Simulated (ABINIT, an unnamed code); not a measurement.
# BaO (Fm-3m): G0W0 with ABINIT, start to end, part 3 of 3

How does a plane-wave GW calculation on BaO (Fm-3m) run from the first input to the gap?

ABINIT 10.8.3; PBE and many-body steps on it, plane waves. Known limits of the many-body steps: not at the basis limit; no spin-orbit coupling.

So far. Step 4 (Empty states on the mesh, 6×6×6 mesh, 128 bands): On this mesh the gap is 1.938 eV. Step 5 (Screening, 6×6×6 mesh, 120 bands, screening to 179.6 eV): Local fields lower ε∞ by 11 %.

The database entry behind the starting cell differs from later determinations by our own check (about 0.7 % short), so it need not match the best structure at ambient conditions.

## Step 6: Self-energy, 6×6×6 mesh, 120 bands, screening to 179.6 eV

The self-energy is evaluated for the states that the input lists, and the levels follow from it, in one-shot runs by the linearised quasiparticle equation.

This step: G0W0 on PBE, plane waves, norm-conserving pseudopotentials.

Contents of run.abi:

```
acell 3*1.0 Angstrom
rprim 
  -0.000000000000 2.750000000000 2.750000000000
  2.750000000000 -0.000000000000 2.750000000000
  2.750000000000 2.750000000000 -0.000000000000
ntypat 2
znucl 56 8
natom 2
typat 1 2
xred 
  0.000000000000 0.000000000000 0.000000000000
  0.500000000000 0.500000000000 0.500000000000
pp_dirpath "pseudos"
pseudos "Ba.upf, O.upf"
ecut 36
ngkpt 6 6 6
nshiftk 1
shiftk 0 0 0
kptopt 1
chksymbreak 0
istwfk *1
occopt 1
irdwfk 1
optdriver 4
nband 120
gwcalctyp 0
ecutsigx 36
symsigma 1
nkptgw 2
kptgw 
  0.5000000000 0.5000000000 0.0000000000
  0.0000000000 0.0000000000 0.0000000000
bdgw 
  6 10
  6 12
ecuteps 6.6
irdscr 1
ppmodel 1
indata_prefix "in"
outdata_prefix "out"
tmpdata_prefix "tmp"
```

The run is started by

```console
$ OMP_NUM_THREADS=1 mpirun -n 8 abinit run.abi > log
```

Numbers of over 12 decimals in the logs are rounded to 6 here.

The log of the run:

```text
.Version 10.8.3 of ABINIT. v10.8.2 released Aug 2026.

 Symmetries : space group Fm -3 m (#225); Bravais cF (face-center cubic)
[... echo of the input left out ...]
== DATASET  1 ==================================================================
-   mpi_nproc: 8, omp_nthreads: 1 (-1 if OMP is not activated)

--- !DatasetInfo
iteration_state: {dtset: 1, }
dimensions: {natom: 2, nkpt: 16, mband: 120, nsppol: 1, nspinor: 1, nspden: 1, mpw: 2914, }
cutoff_energies: {ecut:  36.0, pawecutdg:  -1.0, }
electrons: {nelect:   1.60000000E+01, charge:   0.00000000E+00, occopt:   1.00000000E+00, tsmear:   1.00000000E-02, }

 SIGMA: Calculation of the GW corrections

 Based on a program developped by R.W. Godby, V. Olevano, G. Onida, and L. Reining.
 Incorporated in ABINIT by V. Olevano, G.-M. Rignanese, and M. Torrent.
.Using double precision arithmetic ; gwpc =  8

[... cell and pseudopotentials left out ...]
--------------------------------------------------------------------------------

 ==== K-mesh for the wavefunctions ====
 Number of points in the irreducible wedge :    16
[... list of points left out ...]
 Together with 48 symmetry operations and time-reversal symmetry
 yields   216 points in the full Brillouin Zone.

 ==== Q-mesh for screening function ====
 Number of points in the irreducible wedge :    16
[... list of points left out ...]
 Together with 48 symmetry operations and time-reversal symmetry
 yields   216 points in the full Brillouin Zone.

 vcoul_init : cutoff-mode = AUXILIARY_FUNCTION
 q-points for optical limit:   1
     1)      0.000010    0.000020    0.000030
 setmesh: FFT mesh size selected  =    40x   40x   40
          total number of points  =        64000

 Number of electrons calculated from density =   16.0000; Expected =   16.0000
 average of density, n =  0.057003
 r_s =    1.6119
 omega_plasma =   23.0305 [eV]

 === KS Band Gaps ===
  >>>> For spin  1
   Minimum direct gap =   1.9384 [eV], located at k-point      :   0.5000  0.5000  0.0000
   Fundamental gap    =   1.9384 [eV], Top of valence bands at :   0.5000  0.5000  0.0000
                                       Bottom of conduction at :   0.5000  0.5000  0.0000
 SIGMA fundamental parameters:
 PLASMON POLE MODEL  1
 number of plane-waves for SigmaX                 2891
 number of plane-waves for SigmaC and W            259
 number of plane-waves for wavefunctions          2891
 number of bands                                   120
 number of independent spin polarizations            1
 number of spinorial components                      1
 number of k-points in IBZ                          16
 number of q-points in IBZ                          16
 number of symmetry operations                      48
 number of k-points in BZ                          216
 number of q-points in BZ                          216
 number of frequencies for dSigma/dE                 9
 frequency step for dSigma/dE [eV]                0.25
 number of omega for Sigma on real axis              0
 max omega for Sigma on real axis  [eV]           0.00
 zcut for avoiding poles [eV]                     0.10

 EPSILON^-1 parameters (SCR file):
 dimension of the eps^-1 matrix on file            259
 dimension of the eps^-1 matrix used               259
 number of plane-waves for wavefunctions          2891
 number of bands                                   120
 number of q-points in IBZ                          16
 number of frequencies                               2
 number of real frequencies                          1
 number of imag frequencies                          1

 matrix elements of self-energy operator (all in [eV])

 Perturbative Calculation

--- !SelfEnergy_ee
iteration_state: {dtset: 1, }
kpoint     : [   0.500,    0.500,    0.000, ]
spin       : 1
KS_gap     :    1.938
QP_gap     :    2.909
Delta_QP_KS:    0.971
data: !SigmaeeData |
     Band     E0 <VxcDFT>   SigX SigC(E0)      Z dSigC/dE  Sig(E)    E-E0       E
        6   5.561 -18.624 -23.592   4.202   0.764  -0.310 -19.209  -0.585   4.976
        7   5.561 -18.624 -23.592   4.202   0.764  -0.310 -19.209  -0.585   4.976
        8   5.775 -18.633 -23.439   4.030   0.768  -0.302 -19.229  -0.596   5.179
        9   7.713  -8.673  -4.540  -3.690   0.847  -0.181  -8.298   0.375   8.088
       10  11.860 -11.623  -6.729  -3.971   0.834  -0.199 -10.853   0.770  12.629

--- !SelfEnergy_ee
iteration_state: {dtset: 1, }
kpoint     : [   0.000,    0.000,    0.000, ]
spin       : 1
KS_gap     :    4.097
QP_gap     :    5.059
Delta_QP_KS:    0.963
data: !SigmaeeData |
     Band     E0 <VxcDFT>   SigX SigC(E0)      Z dSigC/dE  Sig(E)    E-E0       E
        6   5.336 -18.452 -23.582   4.337   0.760  -0.315 -19.055  -0.603   4.732
        7   5.336 -18.452 -23.582   4.337   0.760  -0.315 -19.055  -0.603   4.732
        8   5.336 -18.452 -23.582   4.337   0.760  -0.315 -19.055  -0.603   4.732
        9   9.432  -9.183  -5.000  -3.757   0.842  -0.187  -8.823   0.359   9.792
       10  10.476  -9.827  -4.987  -4.052   0.841  -0.189  -9.164   0.662  11.138
       11  10.476  -9.827  -4.987  -4.052   0.841  -0.189  -9.164   0.662  11.138
       12  10.476  -9.827  -4.987  -4.052   0.841  -0.189  -9.164   0.662  11.138

== END DATASET(S) ==============================================================
================================================================================

 -outvars: echo values of variables after computation  --------
           etotal      0.0000000000E+00
            nband         120
             nkpt          16
          spgroup         225
 [... the other variables as echoed above ...]

 Calculation completed.
```

Numbers from this step:

| Property | Result |
| --- | --- |
| G0W0 gap on the points computed | 2.909 eV |
| starting gap on the mesh | 1.938 eV |
| k of the valence top | 0.5, 0.5, 0 |
| k of the conduction bottom | 0.5, 0.5, 0 |
| Z at the valence top | 0.768 |
| Z at the conduction bottom | 0.847 |
| least direct G0W0 gap on the computed points | 2.909 eV |

The gap on the mesh goes from 1.94 eV to 2.91 eV, a correction of +0.97 eV.

Limits: finite bands, cutoff and mesh; no spin-orbit coupling. v1 is the top filled band, c1 the lowest empty one. Levels before and after the correction, in eV, zero at the valence-band top of each column:

```csv
,conduction bottom,valence top
Kohn-Sham,1.94,0.00
G0W0,2.91,0.00
```

```csv
,level,energy (eV)
Kohn-Sham,(0.5 0.5 0) v3-v2,-0.213
Kohn-Sham,(0.5 0.5 0) v1,0.000
Kohn-Sham,(0.5 0.5 0) c1,1.938
Kohn-Sham,(0.5 0.5 0) c2,6.085
G0W0,(0.5 0.5 0) v3-v2,-0.203
G0W0,(0.5 0.5 0) v1,0.000
G0W0,(0.5 0.5 0) c1,2.909
G0W0,(0.5 0.5 0) c2,7.450
```

## Step 8: What came out

* PBE gap: 1.94 eV, direct
* G0W0 gap on the mesh: 2.91 eV
* GW settings: 6×6×6 mesh, 120 bands, screening to 179.6 eV, Godby-Needs plasmon pole
* known limits: not at the basis limit; no spin-orbit coupling

**Reading.** G0W0 moves the gap on the mesh from 1.94 eV to 2.91 eV (+0.97 eV), with Z of 0.77 and 0.85 at the edges. Local fields lower the RPA ε∞ on this mesh from 4.49 to 4.01. Only 2 of the mesh's irreducible points were corrected, so a valley elsewhere could overtake. The dearest step here is «screening». Bands and cutoff are finite, so the gap is not at the basis limit. The miss can reach some tenths of an eV and take either sign; the mesh is an error of its own. In the G0W0 run levels were corrected at 2 k points alone, so a gap called «on the mesh» is the least over those, and an edge elsewhere would be missed. The many-body steps are scalar-relativistic: spin-orbit coupling is not in them.

[Paths, hosts, dates, memory and timing lines, banners, echoed tables and standing remarks are left out of the program output.]

[Logs are printed without paths, hosts, clocks, repeated set-up lines and the standing remarks that a program may print on its own settings, such as how far it seeks lower states.]

[Runs of the session that timed out or met a known fault of the program may be left out.]

[Hosts, paths, dates, database ids (printed as entryN), source tags and the programs' standing remarks are cut or masked in the printed files.]

[G0W0 gaps are taken among the corrected bands and points alone; a level outside them can change the order at an edge.]

[Where the unnamed code stands beside ABINIT at settings called matched, ABINIT's density can come from a denser mesh and the files from another edition; pairs whose starting gaps differed by over 0.03 eV were left out, so agreement reads better than it is.]
